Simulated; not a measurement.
# Magnetic state of MnPd3 from several starts, part 2 of 2

Wanted: the moments of MnPd3 and the energy of each order that was tried.

Plane-wave spin-polarised DFT; first run at PBEsol; each input names its own settings.

So far, largest site moment (μB): step 2 (start 1: ferro ++) 3.93; step 3 (run 2 (antiferro +−)) 3.89; step 4 (start 3: antiferro q=(0,1/2,0) +−−+) 3.88; step 5 (run 4 (antiferro q=(0,0,1/2) +−+−)) 3.90.

In doubt: couplings from runs with rigid moments are approximate, which bears on exchange couplings and what follows from them.

## 6. Start 5: antiferro q=(0,1/2,1/2) +−+−

Level of this step: PBEsol; plane-wave spin-polarised DFT, collinear, default PAW files, self-consistent single point.

The cell is doubled to 16 atoms to hold this order.

This run holds the same structure in another cell (b 5.538 → 11.076 Å, c 9.008 → 7.138 Å, α 90.0 → 39.1°, β 90.0 → 112.8°).

Contents of input.yaml:

```yaml
crystal:
  lattice:
    - [5.5381418521, 0.0, 0.0]
    - [-5.538141852, 9.5923430674, 0.0]
    - [-2.769070926, 4.7961715337, 4.50409854]
  atoms:
    - { symbol: Mn, position: [0.33333333, 0.958333335, 0.75], spin: 3.5 }
    - { symbol: Mn, position: [0.33333333, 0.458333335, 0.75], spin: -3.5 }
    - { symbol: Mn, position: [0.66666667, 0.041666665, 0.25], spin: 3.5 }
    - { symbol: Mn, position: [0.66666667, 0.541666665, 0.25], spin: -3.5 }
    - { symbol: Pd, position: [0.83252872, 0.70873564, 0.75] }
    - { symbol: Pd, position: [0.83252872, 0.20873564, 0.75] }
    - { symbol: Pd, position: [0.33494255, 0.70873564, 0.75] }
    - { symbol: Pd, position: [0.33494255, 0.20873564, 0.75] }
    - { symbol: Pd, position: [0.83252872, 0.957528725, 0.75] }
    - { symbol: Pd, position: [0.83252872, 0.457528725, 0.75] }
    - { symbol: Pd, position: [0.66505745, 0.29126436, 0.25] }
    - { symbol: Pd, position: [0.66505745, 0.79126436, 0.25] }
    - { symbol: Pd, position: [0.16747128, 0.29126436, 0.25] }
    - { symbol: Pd, position: [0.16747128, 0.79126436, 0.25] }
    - { symbol: Pd, position: [0.16747128, 0.042471275, 0.25] }
    - { symbol: Pd, position: [0.16747128, 0.542471275, 0.25] }
magnetization:
  spin_polarized: true
kpoints:
  mp_grid: { grid: [8, 4, 8] }
hamiltonian:
  xc: pbesol
scf:
  occupations: { method: fermi_dirac, width: 0.1 }
  lower_state_search: "off"
checkpoint:
  write: ground.run
  compress: false
  write_wavefunctions: false
  write_every: 100000
```

Launch:

```console
dft run input.yaml --threads 4 --pin off --max-ram 8192MiB --backend cpu --events-out ev --progress --plain --runs-dir out
```

Numbers of over 12 decimals in the logs are rounded to 6 here.

What it wrote:

```text
[...]
Crystal: 16 atoms, lattice volume = 239.275 Å³
Basis set: ecut = 420 eV, 4659 PW (Γ)
Bands: 174, of which v1, the nominal top of the filled ones, is band 138 counted from 1 (137 counted from 0)
Symmetry: 4 space group operations
[...]
k-points: 78 of 256
[...]
Starting moments: Σ|m| = 14 μB on 4 of 16 sites
[...]
Free energy (F): -98357.364784 eV
[...]
Internal energy: -98356.880830 eV  (E = F + TS)
E sigma→0 (E₀):  -98357.122807 eV
Entropy (-TS):   -0.483954 eV (-30.247 meV/atom)
Fermi energy:    18.119276 eV
[...]
[key lines of the parts left out:]
SCF converged after 17 iterations
Magnetization: 0.0000 μB (138.0000 up, 138.0000 down)
```

Elapsed: 2 min, on 4 threads of Intel Xeon Platinum 8559C (Emerald Rapids), shared host; peak memory 4 GiB.

The run ends antiferromagnetic, with moments up to 3.89 μB, 3.75 meV an atom below the first run in free energy.

## 7. Run 6 (antiferro q=(0,1/2,0) +−+−)

This order needs a doubled cell of 16 atoms.

Contents of input.yaml:

```yaml
crystal:
  lattice:
    - [5.5381418521, 0.0, 0.0]
    - [-5.538141852, 9.5923430674, 0.0]
    - [0.0, 0.0, 4.50409854]
  atoms:
    - { symbol: Mn, position: [0.33333333, 0.333333335, 0.75], spin: 3.5 }
    - { symbol: Mn, position: [0.33333333, 0.833333335, 0.75], spin: -3.5 }
    - { symbol: Mn, position: [0.66666667, 0.166666665, 0.25], spin: 3.5 }
    - { symbol: Mn, position: [0.66666667, 0.666666665, 0.25], spin: -3.5 }
    - { symbol: Pd, position: [0.83252872, 0.08373564, 0.75] }
    - { symbol: Pd, position: [0.83252872, 0.58373564, 0.75] }
    - { symbol: Pd, position: [0.33494255, 0.08373564, 0.75] }
    - { symbol: Pd, position: [0.33494255, 0.58373564, 0.75] }
    - { symbol: Pd, position: [0.83252872, 0.332528725, 0.75] }
    - { symbol: Pd, position: [0.83252872, 0.832528725, 0.75] }
    - { symbol: Pd, position: [0.66505745, 0.41626436, 0.25] }
    - { symbol: Pd, position: [0.66505745, 0.91626436, 0.25] }
    - { symbol: Pd, position: [0.16747128, 0.41626436, 0.25] }
    - { symbol: Pd, position: [0.16747128, 0.91626436, 0.25] }
    - { symbol: Pd, position: [0.16747128, 0.167471275, 0.25] }
    - { symbol: Pd, position: [0.16747128, 0.667471275, 0.25] }
magnetization:
  spin_polarized: true
kpoints:
  mp_grid: { grid: [8, 4, 8] }
hamiltonian:
  xc: pbesol
scf:
  occupations: { method: fermi_dirac, width: 0.1 }
  lower_state_search: "off"
checkpoint:
  write: ground.run
  compress: false
  write_wavefunctions: false
  write_every: 100000
```

What it wrote:

```text
[...]
Crystal: 16 atoms, lattice volume = 239.275 Å³
Basis set: ecut = 420 eV, 4669 PW (Γ)
Bands: 174, of which v1, the nominal top of the filled ones, is band 138 counted from 1 (137 counted from 0)
Symmetry: 8 space group operations
[...]
k-points: 65 of 256
[...]
Starting moments: Σ|m| = 14 μB on 4 of 16 sites
[...]
Free energy (F): -98357.318219 eV
[...]
Internal energy: -98356.806029 eV  (E = F + TS)
E sigma→0 (E₀):  -98357.062124 eV
Entropy (-TS):   -0.512190 eV (-32.012 meV/atom)
Fermi energy:    18.110988 eV
[...]
[key lines of the parts left out:]
SCF converged after 16 iterations
Magnetization: -0.0000 μB (138.0000 up, 138.0000 down)
```

Wall time 95 s (4 threads); peak memory 3.5 GiB; 6.1 min of CPU time.

The run ends antiferromagnetic, with moments up to 3.89 μB, 0.844 meV an atom below the first run in free energy.

## 8. Energies of the orders

Lowest of the starts tried; no proof of the ground state. Ranking, by row:

```csv
typed order,final state,order kept,energy over the lowest (meV an atom),energy (meV a magnetic atom),largest moment (μB),net moment (μB a cell),atoms
"antiferro q=(0,1/2,0) +--+",antiferromagnetic,yes,0,0,3.884,0,16
"antiferro q=(0,1/2,1/2) +-+-",antiferromagnetic,yes,0.008,0.033,3.89,0,16
"antiferro q=(0,1/2,0) +-+-",antiferromagnetic,yes,2.919,11.67,3.89,0,16
"antiferro q=(0,0,1/2) +-+-",antiferromagnetic,yes,3.662,14.65,3.902,0,16
ferro ++,ferromagnetic,yes,3.763,15.05,3.926,9.195,8
antiferro +-,antiferromagnetic,yes,5.705,22.82,3.888,0,8
```

## 9. Against a Heisenberg model

Couplings from a run on the lowest state (rigid moments), the nearest shells, then any above a tenth of the largest J:

```csv
pair,distance (Å),mean J (meV),range within the shell (meV)
Mn–Mn,3.91,0.760,0.11
Mn–Mn,4.50,0.351,0
Mn–Mn,5.54,0.214,1.00
Mn–Mn,6.78,1.02,0.80
Mn–Mn,7.14,0.360,0.25
Mn–Mn,7.47,1.07,0.12
Mn–Mn,8.75,0.138,0.29
Mn–Mn,9.01,-0.506,0
Mn–Mn,9.30,0.273,0
Mn–Mn,9.59,-0.105,0.29
Mn–Mn,10.57,-0.332,0.037
```

With E = −Σ J e·e over ordered pairs, summed pair by pair out to 10.60 Å, the orders cost (meV a magnetic atom):

```csv
typed order,self-consistent,from the couplings
"antiferro q=(0,1/2,0) +--+",0.0,0.0
"antiferro q=(0,1/2,1/2) +-+-",0.0,-0.3
"antiferro q=(0,1/2,0) +-+-",11.7,7.8
"antiferro q=(0,0,1/2) +-+-",14.6,14.5
ferro ++,15.1,-15.1
antiferro +-,22.8,25.6
```

## 10. What came out

| Item | Value |
| --- | --- |
| lowest state found | antiferromagnetic (typed antiferro q=(0,1/2,0) +−−+) |
| largest site moment in that state | 3.88 μB |
| net moment a cell in that state | 0 μB |
| next state | antiferromagnetic, 0.0329 meV a magnetic atom higher |

What this shows: Of the runs that finished, the antiferromagnetic state from the start «antiferro q=(0,1/2,0) +−−+» lies lowest, with moments up to 3.88 μB, 0.033 meV a magnetic atom below the next, another antiferromagnetic state. The two lowest states lie so close that the mesh, the functional or spin–orbit coupling could swap them. The moments on Mn change by no more than 2 % between the orders, so they keep their size. A coupling run on the lowest state with moments reads a negative rotation (-54 meV a cell at q = (0.20, -0.20, 0.00) of its cell, a point of a coarse mesh), so another order, collinear or not, may lie lower; for orders in the ranking the self-consistent energies outweigh this reading. The couplings rank the orders otherwise than the self-consistent runs; why was not tested. The smearing matters: by the energies extrapolated to zero width, «antiferro q=(0,1/2,1/2) +−+−» would come first. These are free energies at a smearing of 0.1 eV; extrapolated to zero width the step to the next state is -1.01 meV a magnetic atom.

Caveats: Only free energies at a smearing of 0.1 eV are compared; with states at the Fermi level the differences shift at zero width. Only 6 distinct end states were reached, which is no proof of the ground state: further patterns and wavevectors are not in the ranking. The cell is a computed entry of a database, at its computed volume; whether it is the phase that this substance takes at low temperature was not checked, so the results belong to this structure alone. The program's own search for lower states was off in the run that this rests on.

[Logs and program files are shortened in this print: banners, set-up blocks, solver, clock and traceback lines can be left out without a mark of their own.]

[Logs are printed without paths, hosts, clocks, repeated set-up lines and the standing remarks that a program may print on its own settings, such as how far it seeks lower states.]

[Hosts, paths, dates, database ids (printed as entryN), source tags and the programs' standing remarks are cut or masked in the printed files.]

[Where a cell is said to come from a database of computed structures, the database is the Materials Project.]
